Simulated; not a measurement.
**How many bands does the GW gap of Bi2Te2Se (R-3m) need?**

Aim: see how the G0W0 gap of Bi2Te2Se (R-3m) on LDA moves with empty bands and screening cutoff, and what each rung costs.

Program: an electronic-structure code. Level of theory: G0W0 on LDA, plane waves, PAW. Results are calculated unless marked as measured.

## Step 1: Starting point

It takes space group R-3m (No. 166, trigonal). Conventional cell: a = 4.322 Å, b = 4.322 Å, c = 31.757 Å, α = 90.00°, β = 90.00°, γ = 120.00°. Nearest to Bi lie 3 Te at 3.05 Å and 3 Se at 3.11 Å. Nearest to Te lie 3 Bi at 3.05 Å. Nearest to Se lie 6 Bi at 3.11 Å. Farther neighbours and most contacts between anions are not listed.

Coordinates:

```cif
data_structure
_symmetry_space_group_name_H-M 'P 1'
_symmetry_Int_Tables_number 1
_cell_length_a 10.8757
_cell_length_b 10.8757
_cell_length_c 10.8757
_cell_angle_alpha 22.922
_cell_angle_beta 22.922
_cell_angle_gamma 22.922
_cell_volume 171.24
loop_
_atom_site_label
_atom_site_type_symbol
_atom_site_fract_x
_atom_site_fract_y
_atom_site_fract_z
_atom_site_occupancy
Bi1 Bi 0.60828 0.60828 0.60828 1
Bi2 Bi 0.39172 0.39172 0.39172 1
Te3 Te 0.21960 0.21960 0.21960 1
Te4 Te 0.78040 0.78040 0.78040 1
Se5 Se 0.00000 0.00000 0.00000 1
```

The cell and positions are those that the Materials Project relaxed with its own functionals (PBE, PBE+U or r2SCAN), kept fixed. Spin-orbit coupling is left out unless a step names it. The default PAW set here is soft_2. Its files were made with PBE.

## Step 2: 167 empty bands, screening to 57 eV

G0W0 replaces the xc potential by the self-energy, built once from these orbitals. Only a window of levels is corrected, while the sums run over the empty bands that the input names.

input.yaml

```yaml
crystal:
  lattice:
    - [2.1609687617, 1.2476358963, 10.5855712543]
    - [-2.1609687617, 1.2476358963, 10.5855712543]
    - [0.0, -2.4952717926, 10.5855712543]
  atoms:
    - { symbol: Bi, position: [0.60827876, 0.60827876, 0.60827876] }
    - { symbol: Bi, position: [0.39172124, 0.39172124, 0.39172124] }
    - { symbol: Te, position: [0.21959513, 0.21959513, 0.21959513] }
    - { symbol: Te, position: [0.78040487, 0.78040487, 0.78040487] }
    - { symbol: Se, position: [0.0, 0.0, 0.0] }
kpoints:
  mp_grid: { grid: [4, 4, 4] }
hamiltonian:
  xc: lda
scf:
  occupations: { method: fixed }
gw:
  n_empty_bands: 167
  ecut_chi: 57
  qp_bands: [v2, c2]
  qp_kpoints: band_edges
  screening: { model: contour_deformation }
```

The run is started by

```
$ dft run input.yaml --threads 3 --pin off --max-ram 92160MiB --backend cuda --events-out ev --progress --plain --runs-dir out --devices 1 --max-vram 13GiB  # rebuilt from the run's record
```

Numbers of over 12 decimals in the logs are rounded to 6 here.

The log of the run:

```text
GPUs: using 1 of 1 available (devices: 1).
Engine: dft, x86_64-unknown-linux-gnu
Pseudopotentials: kind: paw
Pseudopotential: Bi, paw, valence charge 15, recommended cutoff 420 eV (normal), Bi.paw
Pseudopotential: Te, paw, valence charge 16, recommended cutoff 420 eV (normal), Te.paw
Pseudopotential: Se, paw, valence charge 16, recommended cutoff 420 eV (normal), Se.paw
Functional definition: SPW92
  exchange = slater_x
  correlation = pw_c
device memory: the entry about to start is reckoned to put 4.9 GiB on a device that reports 41.5 GiB free (of which the cap on the GPU budget leaves the run 13.0 GiB)
GPU FFT provider: cuFFT
GPU libraries: cuBLAS 13.8.2, cuFFT 12.4.0, cuSOLVER 12.3.4
Crystal: 5 atoms, lattice volume = 171.239 Å³
Basis set: ecut = 420 eV, 3335 PW (Γ)
Bands: 47, of which v1, the nominal top of the filled ones, is band 39 counted from 1 (38 counted from 0)
Symmetry: 12 space group operations
Space group: R-3m (ITA 166), of the structure as read, at distance tolerance 5.6e-5 Å
k-points: 13 of 64
Non-local potential: Bi, projectors of the file, l = 0: 2, l = 1: 2, l = 2: 2, l = 3: 2
Non-local potential: Te, projectors of the file, l = 0: 2, l = 1: 2, l = 2: 2, l = 3: 2
Non-local potential: Se, projectors of the file, l = 0: 2, l = 1: 2, l = 2: 3, l = 3: 1
PAW form: soft (Blöchl's): semilocal exchange-correlation on the pseudo side does not see the compensation charge
PAW frozen core: Bi, regenerated for the run's functional, and the local potential with it (the file was generated under x = pbe(κ = 0.804, μ = 0.219515), c = pbe(β = 0.066725))
PAW frozen core: Te, regenerated for the run's functional, and the local potential with it (the file was generated under x = pbe(κ = 0.804, μ = 0.219515), c = pbe(β = 0.066725))
PAW frozen core: Se, regenerated for the run's functional, and the local potential with it (the file was generated under x = pbe(κ = 0.804, μ = 0.219515), c = pbe(β = 0.066725))
PAW one-centre angular grid: Bi, 590 points (default); XC on 64 Gauss nodes
PAW one-centre angular grid: Te, 590 points (default); XC on 64 Gauss nodes
PAW one-centre angular grid: Se, 590 points (default); XC on 64 Gauss nodes
Initial density: superposition of atomic densities (neutral atoms: chi_scale 0, normalization atom), corrected by the library's trained network
Initial wavefunctions: pseudopotential atomic-orbital guess
GPU buffer pool allocated for 421875 grid points (all kernels)
GPU transforms: local potential and band sums: pruned to the plane-wave sphere, on 75×75×75
Functional: x = slater, c = lda
SCF iter   1: F=—  HF=-43210.638762 eV  |F-HF|=—  |Δ(HF+E_count)|=         —  Δρ=3.90e-3  dr2=3.01e-2  ethr=1.77e-3  ⟨swp⟩=5.0  Hψ=2060  notcnv=0  defer=67
preconditioner: auto → Resta (q_TF=auto, 2.393 Å⁻¹)  ε∞=4.0  [insulator: Δε(μ)=0.340 eV  Ē_g=8.605 eV  n_scr=44 (ndim 8)  ℏωp=15.0 eV  f_vac=0.050  ε∞_Penn≈4.0]
SCF iter   2: F=—  HF=-43210.630800 eV  |F-HF|=—  |Δ(HF+E_count)|=   7.96e-3  Δρ=2.09e-3  dr2=6.35e-3  ethr=3.86e-5  ⟨swp⟩=3.1  Hψ=852  notcnv=0  defer=75
SCF iter   3: F=—  HF=-43210.629904 eV  |F-HF|=—  |Δ(HF+E_count)|=   8.96e-4  Δρ=1.01e-3  dr2=2.43e-3  ethr=8.14e-6  ⟨swp⟩=3.0  Hψ=833  notcnv=0  defer=75
SCF iter   4: F=—  HF=-43210.629608 eV  |F-HF|=—  |Δ(HF+E_count)|=   2.96e-4  Δρ=2.09e-4  dr2=1.44e-4  ethr=3.12e-6  ⟨swp⟩=2.1  Hψ=721  notcnv=0  defer=75
SCF iter   5: F=—  HF=-43210.629585 eV  |F-HF|=—  |Δ(HF+E_count)|=   2.34e-5  Δρ=7.17e-5  dr2=1.03e-5  ethr=1.84e-7  ⟨swp⟩=2.0  Hψ=1096  notcnv=0  defer=55
SCF iter   6: F=—  HF=-43210.629584 eV  |F-HF|=—  |Δ(HF+E_count)|=   4.64e-7  Δρ=1.73e-5  dr2=7.58e-7  ethr=1.32e-8  ⟨swp⟩=2.0  Hψ=1097  notcnv=0  defer=29
SCF iter   7: F=—  HF=-43210.629585 eV  |F-HF|=—  |Δ(HF+E_count)|=   2.39e-7  Δρ=5.81e-6  dr2=1.03e-7  ethr=1.28e-10  ⟨swp⟩=11.5  Hψ=2926  notcnv=0
SCF iter   8: F=-43210.629585 eV  HF=-43210.629585 eV  |F-HF|=1.40e-9  |Δ(HF+E_count)|=   1.69e-8  Δρ=1.75e-6  dr2=1.14e-8  ethr=1.28e-10  ⟨swp⟩=3.0  Hψ=1235  notcnv=0
SCF 1 converged in 8 iterations: F = -43210.629585 eV  dr2 = 1.14e-8
  greatest PAW one-centre occupation: 1.000 electrons in one spin orbital (limit 2), on the Se atom at site 4 (counted from 0), in its partial waves of l = 2
device memory: the entry about to start is reckoned to put 5.9 GiB (of the 6.0 GiB reckoned in all, the device holds 0.1 GiB already) on a device that reports 43.2 GiB free (of which the cap on the GPU budget leaves the run 13.0 GiB)
NSCF: frozen V_eff on 13 k-points
the band table was solved once the SCF had ended and its energy, with any forces and stress, was formed, with the checks that follow a solve (2491 applications of the Hamiltonian). They found nothing against the state; the energy, forces and stress were not computed again (output.eigenvalues in the input reference)
device memory: the entry about to start is reckoned to put 4.3 GiB on a device that reports 42.7 GiB free (of which the cap on the GPU budget leaves the run 13.0 GiB)
NSCF: frozen V_eff on 13 k-points
G₀W₀ screening: q 1/13
[... further progress lines ...]
device memory: the entry about to start is reckoned to put 1.4 GiB on a device that reports 39.4 GiB free (of which the cap on the GPU budget leaves the run 13.0 GiB)
NSCF: frozen V_eff on 1 k-points
device memory: the entry about to start is reckoned to put 1.4 GiB on a device that reports 39.4 GiB free (of which the cap on the GPU budget leaves the run 13.0 GiB)
NSCF: frozen V_eff on 1 k-points
device memory: the entry about to start is reckoned to put 1.4 GiB on a device that reports 39.4 GiB free (of which the cap on the GPU budget leaves the run 13.0 GiB)
NSCF: frozen V_eff on 1 k-points
SCF converged after 8 iterations
Free energy (F): -43210.629585 eV
Harris-Foulkes:  -43210.629585 eV  (|F-HF|=1.40e-9)
Internal energy: -43210.629585 eV  (E = F + TS)
E sigma→0 (E₀):  -43210.629585 eV
Fermi energy:    7.648155 eV
--- Per-component energies (eV) ---
  E_band       = -1198.540830
  E_kinetic    = 1084.888843
  E_local      = -9075.541963  (includes V_loc(G=0)·N_el)
  E_nonlocal   = -68.433996
  E_hartree    = 4293.669061
  E_xc         = -652.212378
  E_vxc        = -597.121419  (∫ρ·V_xc dr)
  E_paw        = -31552.016652  (= ΣΔE_a)
  E_vpaw       = -1129.672826  (= ΣTr[D̂ρ^β])
  E_aug_tail   = -0.002028  (compensation charges beyond the density's cutoff)
  E_ewald      = -7244.545389
  E_core_change = 3.564915  (= ΣΔE_core)
  E_smearing   = -0.000000  (= −TS)
  E_closure    = 0.000000  (closes the sum)
  Σ components = -43210.629585   (vs F -43210.629585, Δ=0.00e0)
--- Band table (eV; the first three rows and the last of 13) ---
  k-point 0: bands = [... 35 lower, 6.6483, 7.0618, 7.0618, 7.6482, 8.0157, 9.0070, 9.0070, 9.7970, ... 4 higher]
  k-point 1: bands = [... 35 lower, 6.1696, 6.7507, 6.9358, 7.2761, 8.7691, 9.7167, 9.8807, 10.3523, ... 4 higher]
  k-point 2: bands = [... 35 lower, 5.5011, 6.0484, 6.8535, 7.1236, 8.6816, 9.6152, 10.4819, 10.7266, ... 4 higher]
  k-point 12: bands = [... 35 lower, 6.7273, 6.9529, 6.9529, 7.0980, 8.4449, 9.1672, 9.1672, 9.6890, ... 4 higher]
--- G₀W₀: contour deformation, 8 samples at zero and on the imaginary axis and 1 off it, 64 q-points, 167 empty bands' worth ---
  eigenvalues of the whole cell's RPA ε∞ on this k-mesh (on a slab, of 1 + 4πα/V) = 24.3333, 30.0270, 30.0270; static W/v taken at q = 0 is 0.027292
  bands read: the sum over 206 bands ends inside a degenerate multiplet in 1 slot, whose members it reads at an even weight; the widest, k=12: bands 206 to 207 (counted from 1) at 1/2 each
  gw.qp_kpoints: band_edges: 10 of 13 stored k-points solved, in 1 pass; an edge of the gap read off the rows below is read off those points alone
    valence top: of the k-points left out ik 3 came nearest to being solved in a further pass, in band 39 (counted from 1, as in the quasiparticle table): it holds the edge there only if its correction is more favourable than any solved in that band by at least 0.524 eV; those differ by 0.152 eV
    conduction bottom: of the k-points left out ik 9 came nearest to being solved in a further pass, in band 40 (counted from 1, as in the quasiparticle table): it holds the edge there only if its correction is more favourable than any solved in that band by at least 0.926 eV; those differ by 0.088 eV
    ik  band        ε_KS         Σx   Σc(E_QP)       V_xc       Z   E_QP_lin       E_QP  E_QP is
     0    38      7.0618   -15.8140     1.4960   -14.4712  0.7435     7.2151     7.2151  root
     0    39      7.6482   -14.9430     0.5314   -14.7009  0.7606     7.9385     7.9374  root
     0    40      8.0157    -9.8618    -2.6494   -13.0731  0.7833     8.6050     8.5776  root
     0    41      9.0070   -10.0704    -2.8922   -13.5078  0.7651     9.5831     9.5521  root
     1    38      6.9358   -16.0378     1.6732   -14.5133  0.7376     7.0845     7.0845  root
     1    39      7.2761   -15.6451     1.2105   -14.6801  0.7465     7.5212     7.5216  root
     1    40      8.7691    -9.6833    -2.8959   -13.1159  0.7690     9.3302     9.3058  root
     1    41      9.7167   -10.2793    -3.1664   -14.0300  0.7517    10.3397    10.3010  root
     2    38      6.8535   -16.0073     1.6872   -14.4529  0.7389     6.9862     6.9863  root
     2    39      7.1236   -15.3351     1.1134   -14.4297  0.7516     7.3318     7.3316  root
     2    40      8.6816    -9.4086    -2.8953   -12.8441  0.7789     9.2463     9.2217  root
     2    41      9.6152    -9.9038    -3.0747   -13.5408  0.7618    10.2107    10.1775  root
     5    38      6.5252   -14.8681     1.4310   -13.6105  0.7260     6.6977     6.6986  root
     5    39      7.2524   -15.8918     1.3081   -14.7988  0.7497     7.4677     7.4675  root
     5    40      9.4409    -9.8987    -3.1094   -13.5968  0.7654    10.0678    10.0295  root
     5    41     10.1489   -10.3646    -3.3706   -14.3734  0.7474    10.8023    10.7872  root
     6    38      6.6264   -15.8488     1.8347   -14.1281  0.7257     6.7401     6.7403  root
     6    39      6.7284   -15.5443     1.4814   -14.2232  0.7430     6.8888     6.8888  root
     6    40      9.2307    -9.2018    -3.0575   -12.7595  0.7633     9.7484     9.7309  root
     6    41      9.3692    -9.1435    -3.1121   -12.7819  0.7563     9.8964     9.8955  root
     7    38      7.0130   -15.7918     1.5262   -14.4162  0.7411     7.1636     7.1636  root
     7    39      7.3558   -14.4201     0.4799   -14.2528  0.7575     7.6685     7.6685  root
     7    40      8.2727   -10.3867    -2.5586   -13.4672  0.7650     8.8132     8.7945  root
     7    41      9.0818   -10.1387    -2.9294   -13.6137  0.7615     9.6609     9.6274  root
[...]
11    38      6.8735   -15.7172     1.5750   -14.3061  0.7327     7.0368     7.0374  root
    11    39      6.9825   -15.5127     1.2726   -14.4521  0.7491     7.1947     7.1945  root
    11    40      9.3641    -9.4998    -3.0586   -13.1034  0.7682     9.9378     9.9091  root
    11    41      9.5233    -9.3330    -3.0793   -12.9548  0.7709    10.0935    10.0658  root
    12    38      6.9529   -15.7977     1.5830   -14.3594  0.7374     7.0975     7.0976  root
    12    39      7.0980   -14.6016     0.8067   -14.0702  0.7450     7.3712     7.3733  root
    12    40      8.4449   -10.1941    -2.7878   -13.4913  0.7564     8.9822     8.9543  root
    12    41      9.1672   -10.2183    -2.9777   -13.7418  0.7570     9.7503     9.7130  root
```

The job ended after 36 s (1 × NVIDIA H100 80GB HBM3 (shared by 6 runs) with 3 threads of AMD EPYC 7R13 (Zen 3), shared host; peak memory 1.4 GiB).

Numbers from this step:

```
bands summed                                 : 206
RPA ε∞ on this mesh (eigenvalues)            : 24.33, 30.03, 30.03
plane waves in the screening matrix          : 175
q-points in the mesh                         : 64
G0W0 gap on the mesh                         : 0.6402 eV
k of the valence top                         : 0, 0, 0
k of the conduction bottom                   : 0, 0, 0
starting gap on the mesh                     : 0.3676 eV
Z at the valence top                         : 0.7606
Z at the conduction bottom                   : 0.7833
least direct G0W0 gap on the computed points : 0.6402 eV
```

The gap on the mesh goes from 0.37 eV to 0.64 eV, a correction of +0.27 eV. Between the two edge states, bare exchange in place of the xc potential would open the gap by 3.45 eV, and correlation takes back 3.18 eV.

## Step 3: 473 empty bands, screening to 114 eV

Bands and screening cutoff are moved together, since each hides the error of the other.

input.yaml, as its differences from that of step 2:

```diff
@@ -18,4 +18,4 @@
 gw:
-  n_empty_bands: 167
-  ecut_chi: 57
+  n_empty_bands: 473
+  ecut_chi: 114
   qp_bands: [v2, c2]
```

The log of the run:

```text
GPUs: using 1 of 1 available (devices: 1).
[...]
GPU FFT provider: cuFFT
GPU libraries: cuBLAS 13.8.2, cuFFT 12.4.0, cuSOLVER 12.3.4
Crystal: 5 atoms, lattice volume = 171.239 Å³
Basis set: ecut = 420 eV, 3335 PW (Γ)
Bands: 47, of which v1, the nominal top of the filled ones, is band 39 counted from 1 (38 counted from 0)
Symmetry: 12 space group operations
[...]
k-points: 13 of 64
[...]
GPU buffer pool allocated for 421875 grid points (all kernels)
[...]
SCF iter   1: F=—  HF=-43210.638762 eV  |F-HF|=—  |Δ(HF+E_count)|=         —  Δρ=3.90e-3  dr2=3.01e-2  ethr=1.77e-3  ⟨swp⟩=5.0  Hψ=2060  notcnv=0  defer=67
[...]
SCF iter   8: F=-43210.629585 eV  HF=-43210.629585 eV  |F-HF|=1.40e-9  |Δ(HF+E_count)|=   1.69e-8  Δρ=1.75e-6  dr2=1.14e-8  ethr=1.28e-10  ⟨swp⟩=3.0  Hψ=1235  notcnv=0
SCF 1 converged in 8 iterations: F = -43210.629585 eV  dr2 = 1.14e-8
[...]
NSCF: frozen V_eff on 13 k-points
[...]
G₀W₀ screening: q 1/13
[... further progress lines ...]
[...]
SCF converged after 8 iterations
Free energy (F): -43210.629585 eV
[...]
Internal energy: -43210.629585 eV  (E = F + TS)
E sigma→0 (E₀):  -43210.629585 eV
Fermi energy:    7.648155 eV
[...]
--- Band table (eV; the first three rows and the last of 13) ---
  k-point 0: bands = [... 35 lower, 6.6483, 7.0618, 7.0618, 7.6482, 8.0157, 9.0070, 9.0070, 9.7970, ... 4 higher]
  k-point 1: bands = [... 35 lower, 6.1696, 6.7507, 6.9358, 7.2761, 8.7691, 9.7167, 9.8807, 10.3523, ... 4 higher]
  k-point 2: bands = [... 35 lower, 5.5011, 6.0484, 6.8535, 7.1236, 8.6816, 9.6152, 10.4819, 10.7266, ... 4 higher]
  k-point 12: bands = [... 35 lower, 6.7273, 6.9529, 6.9529, 7.0980, 8.4449, 9.1672, 9.1672, 9.6890, ... 4 higher]
[...]
`?` marks the rows in doubt; gw_qp.tsv's column doubts and the gw_qp event give each row's grounds
[...]
0    38      7.0618   -15.8140     1.1346   -14.4712  0.7402     6.8547     6.8537  root
     0    39      7.6482   -14.9430     0.1562   -14.7009  0.7573     7.5624     7.5623  root
     0    40      8.0157    -9.8618    -2.9243   -13.0731  0.7814     8.2957     8.3028  root ?
     0    41      9.0070   -10.0704    -3.1891   -13.5078  0.7627     9.2525     9.2553  root
     1    38      6.9358   -16.0378     1.3160   -14.5133  0.7340     6.7280     6.7273  root
     1    39      7.2761   -15.6451     0.8447   -14.6801  0.7428     7.1557     7.1558  root
     1    40      8.7691    -9.6833    -3.1819   -13.1159  0.7666     9.0167     9.0198  root
     1    41      9.7167   -10.2793    -3.4757   -14.0300  0.7490     9.9884     9.9918  root ?
     2    38      6.8535   -16.0073     1.3334   -14.4529  0.7354     6.6340     6.6327  root
     2    39      7.1236   -15.3351     0.7572   -14.4297  0.7483     6.9758     6.9753  root
[...]
8    40      8.5574    -9.6495    -3.1309   -13.0589  0.7775     8.8300     8.8358  root ?
     8    41      9.5570   -10.2001    -3.3751   -13.8495  0.7573     9.8269     9.8313  root ?
[...]
10    41      9.6355   -10.4257    -3.3830   -14.0815  0.7535     9.9056     9.9084  root ?
[...]
12    38      6.9529   -15.7977     1.2295   -14.3594  0.7341     6.7445     6.7441  root
    12    39      7.0980   -14.6016     0.4664   -14.0702  0.7417     7.0330     7.0330  root
    12    40      8.4449   -10.1941    -3.0820   -13.4913  0.7541     8.6596     8.6602  root
    12    41      9.1672   -10.2183    -3.2774   -13.7418  0.7546     9.4123     9.4133  root
```

Wall time 1.8 min (1 × NVIDIA H100 80GB HBM3 (shared by 6 runs) with 3 threads); peak memory 2.1 GiB; 3 min of CPU time.

Numbers from this step:

```
bands summed                                 : 512
RPA ε∞ on this mesh (eigenvalues)            : 24.33, 29.97, 29.97
plane waves in the screening matrix          : 475
q-points in the mesh                         : 64
G0W0 gap on the mesh                         : 0.7405 eV
k of the valence top                         : 0, 0, 0
k of the conduction bottom                   : 0, 0, 0
starting gap on the mesh                     : 0.3676 eV
Z at the valence top                         : 0.7573
Z at the conduction bottom                   : 0.7814
least direct G0W0 gap on the computed points : 0.7405 eV
```

Against the run with 4×4×4 mesh, 167 empty bands, screening to 57 eV, the gap moves by +0.10 eV.

## Step 4: 1018 empty bands, screening to 190 eV

input.yaml, as its differences from that of step 3:

```diff
@@ -18,4 +18,4 @@
 gw:
-  n_empty_bands: 473
-  ecut_chi: 114
+  n_empty_bands: 1018
+  ecut_chi: 190.0
   qp_bands: [v2, c2]
```

The log of the run:

```text
GPUs: using 1 of 1 available (devices: 1).
[...]
GPU FFT provider: cuFFT
GPU libraries: cuBLAS 13.8.2, cuFFT 12.4.0, cuSOLVER 12.3.4
Crystal: 5 atoms, lattice volume = 171.239 Å³
Basis set: ecut = 420 eV, 3335 PW (Γ)
Bands: 47, of which v1, the nominal top of the filled ones, is band 39 counted from 1 (38 counted from 0)
Symmetry: 12 space group operations
[...]
k-points: 13 of 64
[...]
11    41      9.5233    -9.3330    -3.4974   -12.9548  0.7682     9.6474     9.6476  root
    12    38      6.9529   -15.7977     1.0680   -14.3594  0.7335     6.6106     6.5826  root ?
    12    39      7.0980   -14.6016     0.3188   -14.0702  0.7406     6.8881     6.8855  root
    12    40      8.4449   -10.1941    -3.2338   -13.4913  0.7536     8.5083     8.5082  root
    12    41      9.1672   -10.2183    -3.4093   -13.7418  0.7540     9.2813     9.2814  root
[key lines of the parts left out:]
SCF converged after 8 iterations
Free energy (F): -43210.629585 eV
Fermi energy:    7.648155 eV
```

Run time: 2.9 min. Hardware: 1 × NVIDIA H100 80GB HBM3 (shared by 6 runs) with 3 threads; peak memory 4.2 GiB.

This step gave:

```yaml
bands_summed: 1057
rpa_eps_infinity_on_this_mesh_eigenvalues: 24.32, 29.97, 29.97
plane_waves_in_the_screening_matrix: 1001
g0w0_gap_on_the_mesh: 0.7884 eV
k_of_the_valence_top: 0, 0, 0
k_of_the_conduction_bottom: 0, 0, 0
starting_gap_on_the_mesh: 0.3676 eV
least_direct_g0w0_gap_on_the_computed_points: 0.7884 eV
```

Against the run with 4×4×4 mesh, 473 empty bands, screening to 114 eV, the gap moves by +0.05 eV.

(Part 1 of 2 ends here.)

[Paths, hosts, dates, memory and timing lines, banners, echoed tables and standing remarks are left out of the program output.]

[Logs are printed without paths, hosts, clocks, repeated set-up lines and the standing remarks that a program may print on its own settings, such as how far it seeks lower states.]

[Runs of the session that timed out or met a known fault of the program may be left out.]

[Cells called generated may have been cut or substituted from an entry of the Crystallography Open Database or the Materials Project.]

[Hosts, paths, dates, database ids (printed as entryN), source tags and the programs' standing remarks are cut or masked in the printed files.]
